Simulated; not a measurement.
## AlN (F-43m): Al_i (6-fold void), q = +3

One charge state (+3) of a self-interstitial in AlN (F-43m), run in a cell of 54 host atoms with 1 Al put in.

Main program and level: unnamed code; plane-wave PAW DFT, r2SCAN and PBEsol; relaxation and single points of a defect supercell at fixed charge in a uniform background.

Most raw output is cut from this account.

## 1. The structure

The cell holds 55 atoms: 28 Al and 27 N. Cell: a = 9.269 Å, b = 9.269 Å, c = 9.269 Å, α = 60.0°, β = 60.0°, γ = 60.0°. It derives from AlN (space group F-43m). Nearest the centre at fractional (0.875, 0.208, 0.208): Al55 at 0.00 Å, N2 at 1.81 Å, Al3 at 1.81 Å, Al7 at 1.81 Å, N44 at 1.81 Å, N40 at 1.81 Å, Al45 at 1.81 Å, N38 at 2.84 Å. The cell carries charge +3.

Coordinates:

```xyz
55
Lattice="0.0000 6.5542 6.5542 6.5542 0.0000 6.5542 6.5542 6.5542 0.0000" Properties=species:S:1:pos:R:3 pbc="T T T"
Al    0.0000    0.0000    0.0000
N     1.0924    1.0924    1.0924
Al    2.1847    2.1847    0.0000
N     3.2771    3.2771    1.0924
Al    4.3695    4.3695    0.0000
N     5.4618    5.4618    1.0924
Al    2.1847    0.0000    2.1847
N     3.2771    1.0924    3.2771
Al    4.3695    2.1847    2.1847
N     5.4618    3.2771    3.2771
Al    6.5542    4.3695    2.1847
N     7.6466    5.4618    3.2771
Al    4.3695    0.0000    4.3695
N     5.4618    1.0924    5.4618
Al    6.5542    2.1847    4.3695
N     7.6466    3.2771    5.4618
Al    8.7389    4.3695    4.3695
N     9.8313    5.4618    5.4618
Al    0.0000    2.1847    2.1847
N     1.0924    3.2771    3.2771
Al    2.1847    4.3695    2.1847
N     3.2771    5.4618    3.2771
Al    4.3695    6.5542    2.1847
N     5.4618    7.6466    3.2771
Al    2.1847    2.1847    4.3695
N     3.2771    3.2771    5.4618
Al    4.3695    4.3695    4.3695
N     5.4618    5.4618    5.4618
Al    6.5542    6.5542    4.3695
N     7.6466    7.6466    5.4618
Al    4.3695    2.1847    6.5542
N     5.4618    3.2771    7.6466
Al    6.5542    4.3695    6.5542
N     7.6466    5.4618    7.6466
Al    8.7389    6.5542    6.5542
N     9.8313    7.6466    7.6466
Al    0.0000    4.3695    4.3695
N     1.0924    5.4618    5.4618
Al    2.1847    6.5542    4.3695
N     3.2771    7.6466    5.4618
Al    4.3695    8.7389    4.3695
N     5.4618    9.8313    5.4618
Al    2.1847    4.3695    6.5542
N     3.2771    5.4618    7.6466
Al    4.3695    6.5542    6.5542
N     5.4618    7.6466    7.6466
Al    6.5542    8.7389    6.5542
N     7.6466    9.8313    7.6466
Al    4.3695    4.3695    8.7389
N     5.4618    5.4618    9.8313
Al    6.5542    6.5542    8.7389
N     7.6466    7.6466    9.8313
Al    8.7389    8.7389    8.7389
N     9.8313    9.8313    9.8313
Al    2.7309    7.1004    7.1004
```

The host's dielectric constants go in as inputs: 4.64 for the electrons alone, 8.51 with the ions, computed on the host (DFPT, PBEsol, on the r2SCAN cell), and a cell off the functional's own equilibrium shifts the ionic part.

The cell's shortest repeat is 9.3 Å.

## 2. Geometry, r2SCAN

Random displacements of about 0.05 Å break the site symmetry at the start, so that the relaxation can reach a distorted minimum if there is one. Forces are taken at one point at (¼, ¼, ¼). The cell holds 3 electrons fewer than the neutral one, with a uniform background that keeps it neutral on the whole.

Contents of qp3.relax/input.yaml:

```yaml
crystal:
  lattice:
    - [0.0, 2.18472995, 2.18472995]
    - [2.18472995, 0.0, 2.18472995]
    - [2.18472995, 2.18472995, 0.0]
  atoms:
    - { symbol: Al, position: [0.0, 0.0, 0.0] }
    - { symbol: "N", position: [0.25, 0.25, 0.25] }
  supercell: [3, 3, 3]
  defects:
    - { interstitial: { symbol: Al, position: [0.875, 0.208333, 0.208333] } }
total_charge: 3
basis:
  ecutwfc: 500
  xc_grid: 2
hamiltonian:
  xc: r2scan
  pseudopotentials: { kind: paw, paw: { folder: soft_1 } }
kpoints:
  mp_grid: { grid: [1, 1, 1], shift: [0.25, 0.25, 0.25] }
scf:
  occupations: { method: fixed }
  max_iter: 100
output:
  forces: true
  charged_corrections: { epsilon: 4.64, static_epsilon: 8.51 }
relax:
  f_tol: 0.02
  max_steps: 80
  random_displacement: { amplitude: 0.05, seed: 7008 }
checkpoint:
  write: "../qp3.relax.run"
  compress: false
  write_wavefunctions: true
  write_every: 100000
```

Started as:

```console
> dft run input.yaml --threads 4 --pin off --max-ram 7536MiB --backend cpu --events-out ev --progress --plain --runs-dir out
```

The job ended after 90 s (4 threads of Arm Neoverse V1, shared host; peak memory 1.1 GiB; 5.7 min of CPU time).

Relaxation path:

| step | energy less that of the first step (eV) | largest force component (eV/Å) |
| --- | --- | --- |
| 1 | 0.0000 | 17.7876 |
| 2 | -8.9231 | 8.4977 |
| 3 | -12.3073 | 1.3983 |
| 4 | -13.1646 | 2.1420 |
| 5 | -14.0289 | 2.2704 |
| 6 | -14.9259 | 1.7612 |
| 7 | -15.4718 | 0.3819 |
| 8 | -15.4505 | 0.1779 |
| 9 | -15.4896 | 0.1269 |
| 10 | -15.4998 | 0.0233 |
| 11 | -15.4992 | 0.0420 |
| 12 | -15.5001 | 0.0088 |

Relaxation steps 8, 11 were tried and not accepted.

The atoms that moved most (Å, from the sites as typed, ahead of the random displacement, the mean shift of all atoms taken out):

| atom | dx | dy | dz | length |
| --- | --- | --- | --- | --- |
| Al55 | -0.534 | -0.534 | -0.534 | 0.925 |
| Al3 | 0.011 | 0.235 | 0.010 | 0.236 |
| Al45 | 0.235 | 0.011 | 0.011 | 0.236 |
| Al7 | 0.011 | 0.010 | 0.235 | 0.236 |
| Al39 | 0.005 | 0.005 | -0.215 | 0.215 |
| Al43 | 0.005 | -0.215 | 0.005 | 0.215 |
| Al1 | -0.215 | 0.005 | 0.005 | 0.215 |
| N38 | 0.057 | 0.057 | 0.057 | 0.099 |

The largest force component ends at 0.0088 eV/Å, within the tolerance of 0.02 eV/Å. The energy fell by 15.50 eV, counted from the randomly displaced start.

Neighbours of Al55 at the end:

| atom | distance (Å) |
| --- | --- |
| N2 | 1.809 |
| N44 | 1.809 |
| N40 | 1.809 |
| N38 | 1.814 |
| Al45 | 2.408 |
| Al3 | 2.408 |
| Al7 | 2.408 |
| Al43 | 2.411 |
| Al39 | 2.411 |
| Al1 | 2.411 |

## 3. Single point on the relaxed structure

Defect states can disperse in a cell of this size, so the energy is taken again at a 2×2×2 shifted mesh, on the relaxed structure. This run also reports how far each state near the gap is spread.

The sampling is now a 2×2×2 shifted mesh.

Contents of qp3.point/input.yaml:

```yaml
crystal:
  checkpoint: "../qp3.relax.run"
  host: checkpoint
total_charge: 3
basis:
  ecutwfc: 500
  xc_grid: 2
hamiltonian:
  xc: r2scan
  pseudopotentials: { kind: paw, paw: { folder: soft_1 } }
kpoints:
  mp_grid: { grid: [2, 2, 2], shift: [0.5, 0.5, 0.5] }
scf:
  occupations: { method: fermi_dirac, width: 0.01 }
  max_iter: 100
output:
  forces: true
  eigenvalues: true
  charged_corrections:
    epsilon: 4.64
    static_epsilon: 8.51
    defect_position: [0.875, 0.208333, 0.208333]
  eigenstates: { localisation: true }
  populations: true
checkpoint:
  read: "../qp3.relax.run"
  write: "../qp3.point.run"
  compress: false
  write_wavefunctions: false
  write_every: 100000
```

Elapsed: 35 s, on 4 threads; peak memory 2 GiB.

Under r2SCAN at a 2×2×2 shifted mesh the largest force component on this structure is 0.10 eV/Å, so it isn't at rest in these settings.

States next to the filling edge at the first k-point, on the run's own zero (eigenstates.tsv). The participation number counts the atoms that a state is spread over, of 55; bands count from 0.

| spin | band | energy (eV) | occupation | participation | largest share on | share |
| --- | --- | --- | --- | --- | --- | --- |
| both | 102 | 6.596 | 2.00 | 12.9 | N36 | 0.21 |
| both | 103 | 6.614 | 2.00 | 24.7 | N18 | 0.06 |
| both | 104 | 6.676 | 2.00 | 22.9 | N36 | 0.12 |
| both | 105 | 6.676 | 2.00 | 22.9 | N36 | 0.12 |
| both | 106 | 6.959 | 2.00 | 17.6 | N34 | 0.14 |
| both | 107 | 6.959 | 2.00 | 17.6 | N18 | 0.12 |
| both | 108 | 11.771 | 0.00 | 45.9 | Al55 | 0.04 |
| both | 109 | 11.771 | 0.00 | 45.9 | Al55 | 0.04 |
| both | 110 | 11.903 | 0.00 | 41.8 | Al55 | 0.05 |
| both | 111 | 12.021 | 0.00 | 50.6 | N38 | 0.04 |
| both | 112 | 12.575 | 0.00 | 42.5 | Al41 | 0.05 |

Under r2SCAN at the first k-point of a 2×2×2 shifted mesh, the highest filled state is spread over 18 of 55 atoms, and the lowest empty one, 4.81 eV above it, is spread over 46 of 55 atoms.

Löwdin populations of the atoms near the centre, and their excess over far atoms of the same element, which can also hold differences between inequivalent host sites (the log counts sites from 0):

| atom | distance from the centre (Å) | electrons | excess |
| --- | --- | --- | --- |
| Al55 | 0.93 | 1.953 | 0.103 |
| N40 | 1.73 | 5.974 | -0.052 |
| N44 | 1.74 | 5.975 | -0.052 |
| N2 | 1.74 | 5.975 | -0.052 |
| Al45 | 2.02 | 1.831 | -0.019 |
| Al3 | 2.02 | 1.831 | -0.019 |
| Al7 | 2.02 | 1.831 | -0.019 |
| N38 | 2.74 | 5.975 | -0.051 |

## 4. Single point, PBEsol

PBEsol on the same structure is run to see how far the result rests on the functional, though not on the errors that semilocal functionals share.

Contents of qp3.pbesol/input.yaml:

```yaml
crystal:
  checkpoint: "../qp3.relax.run"
  host: checkpoint
total_charge: 3
basis:
  ecutwfc: 420
  xc_grid: 2
hamiltonian:
  xc: pbesol
  pseudopotentials: { kind: paw, paw: { folder: soft_1 }, xc_functional: pbe }
kpoints:
  mp_grid: { grid: [2, 2, 2], shift: [0.5, 0.5, 0.5] }
scf:
  occupations: { method: fermi_dirac, width: 0.01 }
  max_iter: 100
output:
  forces: true
  eigenvalues: true
  charged_corrections:
    epsilon: 4.64
    static_epsilon: 8.51
    defect_position: [0.875, 0.208333, 0.208333]
checkpoint:
  write: "../qp3.pbesol.run"
  compress: false
  write_wavefunctions: false
  write_every: 100000
```

It took 16 s on 4 threads; peak memory 1.5 GiB.

Under PBEsol at a 2×2×2 shifted mesh the largest force component on this structure is 0.20 eV/Å, so it isn't at rest in these settings. Filled and empty levels lie 3.43 eV apart.

From the caveats of place-levels on the r2SCAN run of this state at a 2×2×2 shifted mesh, each cut to its opening words:

- charge +3: how wide its charge is, is not read beside other atoms or cores, and a band state would take no correction
- charge +3: its alignment with the host at atomic sites is doubtful: the mean over the far sites moves by -0.0842 eV from their farther parts to their nearer, more than [...]
- charge +3: the far atoms show a dipole or second moment of the defect's charge, for which the correction takes or leaves out 0.429 eV: further moments aren't read, and [...]

## 5. What came out

| Item | Value |
| --- | --- |
| charge | +3 |
| total moment | none, the run has no spin polarisation |
| energy gained in the first finished relaxation of this state as set up | 15.50 eV, from the start as set up |
| largest displacement from the places given at the start (r2SCAN) | 0.93 Å |
| neighbours of Al55 (r2SCAN) | N 1.81, N 1.81, N 1.81, N 1.81, Al 2.41, Al 2.41, Al 2.41, Al 2.41, Al 2.41, Al 2.41 Å |
| highest filled state at the first k-point | spread over 18 of 55 atoms |
| lowest empty state at the first k-point | 4.81 eV above it, spread over 46 of 55 atoms |

In words: At charge +3 the cell relaxes by 15.50 eV from its start (a figure that depends in part on that start) in its first finished relaxation; after the last one (r2SCAN) atoms stand up to 0.93 Å from the places given at the start; at the first k-point the highest filled state is spread over 18 of 55 atoms and the lowest empty one lies 4.81 eV above it. place-levels (r2SCAN) holds charge +3 at 0 μB, and puts (+3/+2) at 3.06 eV above the valence top, with a gap of 3.92 eV. The energy fell by 15.500 eV from the randomly displaced start; against the sites as typed, Al55 ends farthest off, by 0.93 Å, once the mean shift is taken out. Al55 ends 0.93 Å from where it was put, so the defect's name tells the start alone. Under r2SCAN at a 2×2×2 shifted mesh the largest force component on this structure is 0.10 eV/Å, so it isn't at rest in these settings. Against a neutral run at the same places, place-levels reads the difference in charge as wide (2.49 Å where it is widest against the cell, wide from 1.31 Å); the carrier so read can be that of either run. What this leaves open: r2SCAN makes the gap too small and tends to spread out bound carriers; force components of up to 0.10 eV/Å remain in a run at the final settings.

[Logs are printed without paths, hosts, clocks, repeated set-up lines and the standing remarks that a program may print on its own settings, such as how far it seeks lower states.]

[Hosts, paths, dates, database ids (printed as entryN), source tags and the programs' standing remarks are cut or masked in the printed files.]

[A defect's name tells the site on which it was built; relaxed atoms can leave that site.]

[For some hosts the program warned that the k-mesh of the response run may be too coarse for force constants and the static dielectric constant; such warnings are not shown here.]
